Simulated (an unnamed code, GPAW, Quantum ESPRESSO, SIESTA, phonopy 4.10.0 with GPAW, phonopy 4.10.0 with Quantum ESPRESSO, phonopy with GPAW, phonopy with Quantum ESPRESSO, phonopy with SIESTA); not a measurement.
# TaC (Fm-3m): zone-centre modes from displaced atoms

Is this structure of TaC (Fm-3m) stable at the zone centre, and do the programs agree?

Main program and level: Quantum ESPRESSO 7.5; DFT LDA, plane waves, GBRV ultrasoft pseudopotentials (first level).

Report form: the programs' logs are mostly left out.

The database entry behind the starting cell differs from later determinations by our own check (0.1 to 0.3 % short, probably kX units), so it need not match the best structure at ambient conditions.

## 1. The structure

It takes space group Fm-3m (No. 225, cubic). The conventional cell has a = 4.446 Å, b = 4.446 Å, c = 4.446 Å, α = 90.00°, β = 90.00°, γ = 90.00°. Nearest to Ta lie 6 C at 2.22 Å. C has 6 Ta at 2.22 Å nearest. Farther neighbours are not listed.

## 2. A first look

A cheap run with smearing and empty bands tells whether the crystal has a gap, which sets the smearing width and the k meshes later on.

This step: DFT LDA, scalar-relativistic, plane waves, PAW; PAW set soft_1 (unnamed code).

The input, input.yaml:

```yaml
crystal:
  lattice:
    - [0.0, 2.223, 2.223]
    - [2.223, 0.0, 2.223]
    - [2.223, 2.223, 0.0]
  atoms:
    - { symbol: Ta, position: [0.0, 0.0, 0.0] }
    - { symbol: C, position: [0.5, 0.5, 0.5] }
kpoints:
  mp_grid: { grid: [8, 8, 8] }
hamiltonian:
  xc: lda
  pseudopotentials: { kind: paw, paw: { folder: soft_1 }, xc_functional: pbe }
scf:
  occupations: { method: gaussian, width: 0.1 }
output:
  forces: true
  stress: true
  eigenvalues: true
```

Started as:

```bash
dft run input.yaml --threads 4 --pin off --max-ram 9216MiB --backend cpu --events-out ev --progress --plain --runs-dir out
```

Wall time 2.3 s (4 threads of Intel Xeon at 2.70GHz, shared host); peak memory 0.29 GiB.

Worked out from the results:

| Item | Value |
| --- | --- |
| pressure | -7.410 GPa |
| volume per atom | 10.99 Å³ |
| gap on the k-mesh | 0 eV |

No gap opens on this mesh, so smearing is kept; the start stands at -7.4 GPa.

## 3. The level's own cell, Quantum ESPRESSO LDA

A level has its own equilibrium cell, which is sought here; levels that aren't relaxed below take the first one's cell. Plane waves with GBRV ultrasoft potentials: the basis doesn't move with the atoms and converges with the cutoff.

This step: DFT LDA, plane waves, GBRV ultrasoft pseudopotentials (Quantum ESPRESSO 7.5).

The input, relax.py:

```python
import os
import numpy as np
from ase.io import read, write
from ase.calculators.espresso import Espresso, EspressoProfile
from ase.constraints import FixSymmetry
from ase.optimize import BFGS
from ase.filters import FrechetCellFilter

def calculator(label):
    return Espresso(profile=EspressoProfile(command='mpirun -n 4 pw.x -nk 4', pseudo_dir=os.path.abspath('pseudo')), directory=label,
                    pseudopotentials={'Ta': 'Ta.upf', 'C': 'C.upf'}, kpts=(16, 16, 16),
                    input_data=dict(ecutwfc=61.0, ecutrho=366.0, occupations='smearing', smearing='fd', degauss=0.00735, conv_thr=1e-10,
                                    mixing_beta=0.7, electron_maxstep=200, tprnfor=True, tstress=True))

atoms = read('POSCAR')
atoms.set_constraint(FixSymmetry(atoms, symprec=1e-3))
atoms.calc = calculator('relax')
opt = BFGS(FrechetCellFilter(atoms), trajectory='relax.traj')
if not opt.run(fmax=0.002, steps=80):
    raise RuntimeError('relaxation not converged')
print('cell', atoms.cell.cellpar().round(4), 'volume per atom', round(atoms.get_volume() / len(atoms), 4))
```

The input, POSCAR:

```
Ta C 
 1.0000000000000000
     0.0000000000000000    2.2229999999999999    2.2229999999999999
     2.2229999999999999    0.0000000000000000    2.2229999999999999
     2.2229999999999999    2.2229999999999999    0.0000000000000000
 Ta  C  
   1   1
Direct
  0.0000000000000000  0.0000000000000000 -0.0000000000000000
  0.5000000000000000  0.5000000000000000  0.5000000000000000
```

Started as:

```bash
python relax.py
```

Step by step:

| step | energy less that of the first step (eV) | volume (Å³) |
| --- | --- | --- |
| 1 | 0.0000 | 21.97 |
| 2 | -0.0078 | 21.74 |
| 3 | -0.0102 | 21.51 |
| 4 | -0.0102 | 21.51 |

| conventional cell, symmetrised | before | after | change |
| --- | --- | --- | --- |
| a (Å) | 4.446 | 4.415 | -0.7 % |
| b (Å) | 4.446 | 4.415 | -0.7 % |
| c (Å) | 4.446 | 4.415 | -0.7 % |
| volume (Å³/atom) | 10.99 | 10.76 | -2.1 % |

Final coordinates:

```
CELL_PARAMETERS angstrom
0.00000 2.20741 2.20741
2.20741 0.00000 2.20741
2.20741 2.20741 0.00000
ATOMIC_POSITIONS crystal
Ta 0.00000 0.00000 0.00000
C 0.50000 0.50000 0.50000
```

Worked out from the results:

```yaml
volume_per_atom: 10.76 Å³
```

The cutoff is raised for this step, since the stress converges more slowly than the forces and a low one would shrink the cell.

## 4. Displaced cells, Quantum ESPRESSO LDA (own cell)

At the zone centre all cells move alike, so single atoms of the unit cell are moved, by 0.02 Å along the few directions that symmetry leaves unlike.

The input, forces.py:

```python
import os
import numpy as np
from ase.io import read, write
from ase.calculators.espresso import Espresso, EspressoProfile
from glob import glob

def calculator(label):
    return Espresso(profile=EspressoProfile(command='mpirun -n 4 pw.x -nk 4', pseudo_dir=os.path.abspath('pseudo')), directory=label,
                    pseudopotentials={'Ta': 'Ta.upf', 'C': 'C.upf'}, kpts=(16, 16, 16),
                    input_data=dict(ecutwfc=45.0, ecutrho=270.0, occupations='smearing', smearing='fd', degauss=0.00735, conv_thr=1e-10,
                                    mixing_beta=0.7, electron_maxstep=200, tprnfor=True, tstress=False))

forces = []
for name in sorted(glob('POSCAR-*')):
    atoms = read(name, format='vasp')
    atoms.calc = calculator(name.replace('POSCAR', 'disp'))
    forces.append(atoms.get_forces())
    print(name, 'energy', round(atoms.get_potential_energy(), 6), 'eV  largest force', round(float(abs(forces[-1]).max()), 5), 'eV/A', flush=True)
np.save('forces.npy', np.array(forces))
```

The input, POSCAR:

```
Ta C 
 1.0000000000000000
     0.0000000000000000    2.2074108999999988    2.2074108999999988
     2.2074108999999993    0.0000000000000000    2.2074108999999993
     2.2074108999999993    2.2074108999999988    0.0000000000000000
 Ta  C  
   1   1
Direct
  0.0000000000000000  0.0000000000000000 -0.0000000000000000
  0.5000000000000000  0.5000000000000000  0.5000000000000000
```

The input, displace.py:

```python
import phonopy
from phonopy.interface.calculator import read_crystal_structure, write_supercells_with_displacements

cell, info = read_crystal_structure('POSCAR', interface_mode='vasp')
ph = phonopy.Phonopy(cell, supercell_matrix=[1, 1, 1], primitive_matrix='P')
ph.generate_displacements(distance=0.02)
write_supercells_with_displacements('vasp', ph.supercell, ph.supercells_with_displacements)
ph.save('phonopy_disp.yaml')
print(len(ph.supercells_with_displacements), 'displaced supercells of', len(ph.supercell), 'atoms')
```

Started as:

```bash
python displace.py
python forces.py
```

The largest force component is 0.19 eV/Å. The forces are taken at 45 Ry, well under the cutoff of the relaxation, so they carry a larger basis error.

## 5. From forces to phonons, Quantum ESPRESSO LDA (own cell)

Forces over shifts give the constants, symmetry fills in the rest, and the drift of the forces is removed so that the acoustic modes vanish at Γ.

The input, phonons.py:

```python
import numpy as np
import phonopy

ph = phonopy.load('phonopy_disp.yaml', produce_fc=False, is_nac=False)
f = np.load('forces.npy')
ph.forces = f - f.mean(axis=1, keepdims=True)
ph.produce_force_constants()
ph.symmetrize_force_constants()
ph.run_qpoints([[0, 0, 0]])
print('THz', np.round(ph.qpoints.frequencies[0], 3))
ph.set_irreps([0, 0, 0], degeneracy_tolerance=0.05)
ph.show_irreps()
```

Started as:

```bash
python phonons.py
```

Numbers from this step:

- highest optical zone-centre mode (no LO-TO term): 573.4 cm⁻¹
- lowest optical zone-centre mode: 573.4 cm⁻¹

No LO-TO term; unit eigenvectors of the mass-weighted matrix. Modes at Γ, with each element's share of the kinetic energy:

| mode | frequency (cm⁻¹) | symmetry | Ta % | C % |
| --- | --- | --- | --- | --- |
| 1 | 0.0 | T1u | 94 | 6 |
| 2 | 0.0 | T1u | 94 | 6 |
| 3 | 0.0 | T1u | 94 | 6 |
| 4 | 573.4 | T1u | 6 | 94 |
| 5 | 573.4 | T1u | 6 | 94 |
| 6 | 573.4 | T1u | 6 | 94 |

Displacements in mode 5 (573.4 cm⁻¹), the largest set to 1:
```
Ta1  0.00  0.00 -0.07
C2   0.00  0.02  1.00
```

The lowest optical mode at Γ lies at 573 cm⁻¹.

## 6. Relaxing the cell, GPAW LDA

A level has its own equilibrium cell, which is sought here; levels that aren't relaxed below take the first one's cell. Plane waves don't move with the atoms and converge with the cutoff; the PAW setups add fixed atomic parts.

This step: DFT LDA, scalar-relativistic, plane waves, GPAW PAW setups (GPAW 26.7.0).

The input, relax.py:

```python
import os
import numpy as np
from ase.io import read, write
from gpaw import GPAW, PW, FermiDirac
from ase.constraints import FixSymmetry
from ase.optimize import BFGS
from ase.filters import FrechetCellFilter

def calculator(label):
    return GPAW(mode=PW(850), xc='LDA', kpts={'size': (16, 16, 16), 'gamma': True}, occupations=FermiDirac(0.1),
                convergence={'forces': 1e-4, 'density': 1e-7}, maxiter=200, txt=label + '.txt')

atoms = read('POSCAR')
atoms.set_constraint(FixSymmetry(atoms, symprec=1e-3))
atoms.calc = calculator('relax')
opt = BFGS(FrechetCellFilter(atoms), trajectory='relax.traj')
if not opt.run(fmax=0.002, steps=80):
    raise RuntimeError('relaxation not converged')
print('cell', atoms.cell.cellpar().round(4), 'volume per atom', round(atoms.get_volume() / len(atoms), 4))
```

POSCAR is that of step 4.

Started as:

```bash
mpirun -n 4 gpaw python relax.py
```

Little changed from the start: no atom moved by 0.005 Å and no cell edge by 0.1 %.

Numbers from this step:

| Quantity | Value |
| --- | --- |
| volume per atom | 10.72 Å³ |

Its volume is 0.3 % below that of the first level. The cutoff is raised for this step, since the stress converges more slowly than the forces and a low one would shrink the cell.

## 7. Displaced cells, GPAW LDA (own cell)

The input, forces.py:

```python
import os
import numpy as np
from ase.io import read, write
from gpaw import GPAW, PW, FermiDirac
from glob import glob
from ase.parallel import parprint, world

def calculator(label):
    return GPAW(mode=PW(650), xc='LDA', kpts={'size': (16, 16, 16), 'gamma': True}, occupations=FermiDirac(0.1),
                convergence={'forces': 1e-4, 'density': 1e-7}, maxiter=200, txt=label + '.txt')

forces = []
for name in sorted(glob('POSCAR-*')):
    atoms = read(name, format='vasp')
    atoms.calc = calculator(name.replace('POSCAR', 'disp'))
    forces.append(atoms.get_forces())
    parprint(name, 'energy', round(atoms.get_potential_energy(), 6), 'eV  largest force', round(float(abs(forces[-1]).max()), 5), 'eV/A', flush=True)
if world.rank == 0:
    np.save('forces.npy', np.array(forces))
```

The input, POSCAR:

```
Ta C 
 1.0000000000000000
     0.0000000000000000    2.2052547999999979    2.2052547999999983
     2.2052547999999992    0.0000000000000000    2.2052547999999987
     2.2052547999999992    2.2052547999999983    0.0000000000000000
 Ta  C  
   1   1
Direct
  0.0000000000000000  0.0000000000000000  0.0000000000000000
  0.5000000000000000  0.5000000000000001  0.4999999999999999
```

displace.py is that of step 4.

Started as:

```bash
python displace.py
mpirun -n 4 gpaw python forces.py
```

Numbers from this step:

| Item | Value |
| --- | --- |
| net force left over, by displaced cell | 0, 0 eV/Å |

The largest force component is 0.19 eV/Å. The forces are taken at 650 eV, well under the cutoff of the relaxation, so they carry a larger basis error.

## 8. Force constants by phonopy, GPAW LDA (own cell)

phonons.py is that of step 5.

Started as:

```bash
python phonons.py
```

Worked out from the results:

```yaml
highest_optical_zone_centre_mode_no_lo_to_term: 567.9 cm⁻¹
lowest_optical_zone_centre_mode: 567.9 cm⁻¹
```

No LO-TO term; unit eigenvectors of the mass-weighted matrix. The modes at Γ (shares of kinetic energy by element, %):

| mode | frequency (cm⁻¹) | symmetry | Ta % | C % |
| --- | --- | --- | --- | --- |
| 1 | 0.0 | T1u | 94 | 6 |
| 2 | 0.0 | T1u | 94 | 6 |
| 3 | 0.0 | T1u | 94 | 6 |
| 4 | 567.9 | T1u | 6 | 94 |
| 5 | 567.9 | T1u | 6 | 94 |
| 6 | 567.9 | T1u | 6 | 94 |

The highest optical mode goes from 573 cm⁻¹ in the first level to 568 cm⁻¹, in a cell 0.3 % smaller.

## 9. Side by side: Quantum ESPRESSO LDA GBRV ultrasoft 45 (own cell) and GPAW LDA 650 (own cell)

Both runs label their modes, so like is set beside like.

Numbers from this step:

* root-mean-square difference: 5.46 cm⁻¹
* largest difference: 5.46 cm⁻¹

Optical modes, paired by symmetry label. Frequencies side by side, by row:

| q (reciprocal lattice) | mode | Quantum ESPRESSO LDA GBRV ultrasoft 45 (own cell) (cm⁻¹) | GPAW LDA 650 (own cell) (cm⁻¹) |
| --- | --- | --- | --- |
| 0 0 0 | 4 | 573.4 | 567.9 |
| 0 0 0 | 5 | 573.4 | 567.9 |
| 0 0 0 | 6 | 573.4 | 567.9 |

The largest difference on the solved modes is 5.5 cm⁻¹, 0.95 % of the first level's highest frequency, on a mode that goes from 573 to 568 cm⁻¹.

## 10. Relaxing the cell, SIESTA LDA DZP

A level has its own equilibrium cell, which is sought here; levels that aren't relaxed below take the first one's cell. Strictly confined atomic orbitals (DZP) keep the basis small; forces then carry an error of the basis and a ripple from the real-space grid.

This step: DFT LDA, numerical atomic orbitals (DZP), PseudoDojo norm-conserving pseudopotentials converted to PSML (SIESTA 5.4.2).

The input, relax.py:

```python
import os
import numpy as np
from ase.io import read, write
from ase.units import Rydberg
from ase.calculators.siesta import Siesta
from ase.calculators.siesta.parameters import Species
from ase.constraints import FixSymmetry
from ase.optimize import BFGS
from ase.filters import FrechetCellFilter

def calculator(label):
    return Siesta(label='siesta', directory=label, command='mpirun -n 4 siesta < PREFIX.fdf > PREFIX.out', xc='PW92', basis_set='DZP',
                  energy_shift=0.005 * Rydberg, mesh_cutoff=800 * Rydberg, spin='non-polarized', pseudo_path=os.path.abspath('pseudo'), symlink_pseudos=True,
                  species=[Species(symbol=e, basis_set='DZP', pseudopotential=e + '.psml') for e in ['Ta', 'C']],
                  fdf_arguments={'kgrid.MonkhorstPack': ['16 0 0 0.0', '0 16 0 0.0', '0 0 16 0.0'], 'SCF.DM.Tolerance': 1e-6, 'MaxSCFIterations': 200, 'SCF.MustConverge': True,
                                 'ElectronicTemperature': '0.1 eV', 'SCF.Mixer.Weight': 0.2, 'SCF.Mixer.History': 8, 'Diag.ParallelOverK': True,
                                 'Grid.CellSampling': ['0.5 0.5 0.0', '0.5 0.0 0.5', '0.0 0.5 0.5']})

atoms = read('POSCAR')
atoms.set_constraint(FixSymmetry(atoms, symprec=1e-3))
atoms.calc = calculator('relax')
opt = BFGS(FrechetCellFilter(atoms), trajectory='relax.traj')
if not opt.run(fmax=0.002, steps=80):
    raise RuntimeError('relaxation not converged')
print('cell', atoms.cell.cellpar().round(4), 'volume per atom', round(atoms.get_volume() / len(atoms), 4))
```

The input, POSCAR:

```
Ta C 
 1.0000000000000000
     0.0000000000000000    2.2074108999999988    2.2074108999999988
     2.2074108999999993    0.0000000000000000    2.2074108999999993
     2.2074108999999993    2.2074108999999988    0.0000000000000000
 Ta  C  
   1   1
Direct
  0.0000000000000000  0.0000000000000000 -0.0000000000000000
  0.5000000000000000  0.5000000000000000  0.5000000000000000
```

Started as:

```bash
python relax.py
```

The steps of the relaxation:

| step | energy less that of the first step (eV) | volume (Å³) |
| --- | --- | --- |
| 1 | 0.0000 | 21.51 |
| 2 | -0.0009 | 21.59 |
| 3 | -0.0011 | 21.66 |

| conventional cell, symmetrised | before | after | change |
| --- | --- | --- | --- |
| a (Å) | 4.415 | 4.425 | +0.2 % |
| b (Å) | 4.415 | 4.425 | +0.2 % |
| c (Å) | 4.415 | 4.425 | +0.2 % |
| volume (Å³/atom) | 10.76 | 10.83 | +0.7 % |

The relaxed structure:

```cif
data_structure
_symmetry_space_group_name_H-M 'P 1'
_symmetry_Int_Tables_number 1
_cell_length_a 3.1287
_cell_length_b 3.1287
_cell_length_c 3.1287
_cell_angle_alpha 60.000
_cell_angle_beta 60.000
_cell_angle_gamma 60.000
_cell_volume 21.66
loop_
_atom_site_label
_atom_site_type_symbol
_atom_site_fract_x
_atom_site_fract_y
_atom_site_fract_z
_atom_site_occupancy
Ta1 Ta 0.00000 0.00000 0.00000 1
C2 C 0.50000 0.50000 0.50000 1
```

Worked out from the results:

```yaml
volume_per_atom: 10.83 Å³
```

Its volume is 0.7 % above that of the first level.

(Continued in part 2 of 2.)

[Host names and launcher messages were left out of these logs when they were recorded.]

[Logs are printed without paths, hosts, clocks, repeated set-up lines and the standing remarks that a program may print on its own settings, such as how far it seeks lower states.]

[Hosts, paths, dates, database ids (printed as entryN), source tags and the programs' standing remarks are cut or masked in the printed files.]
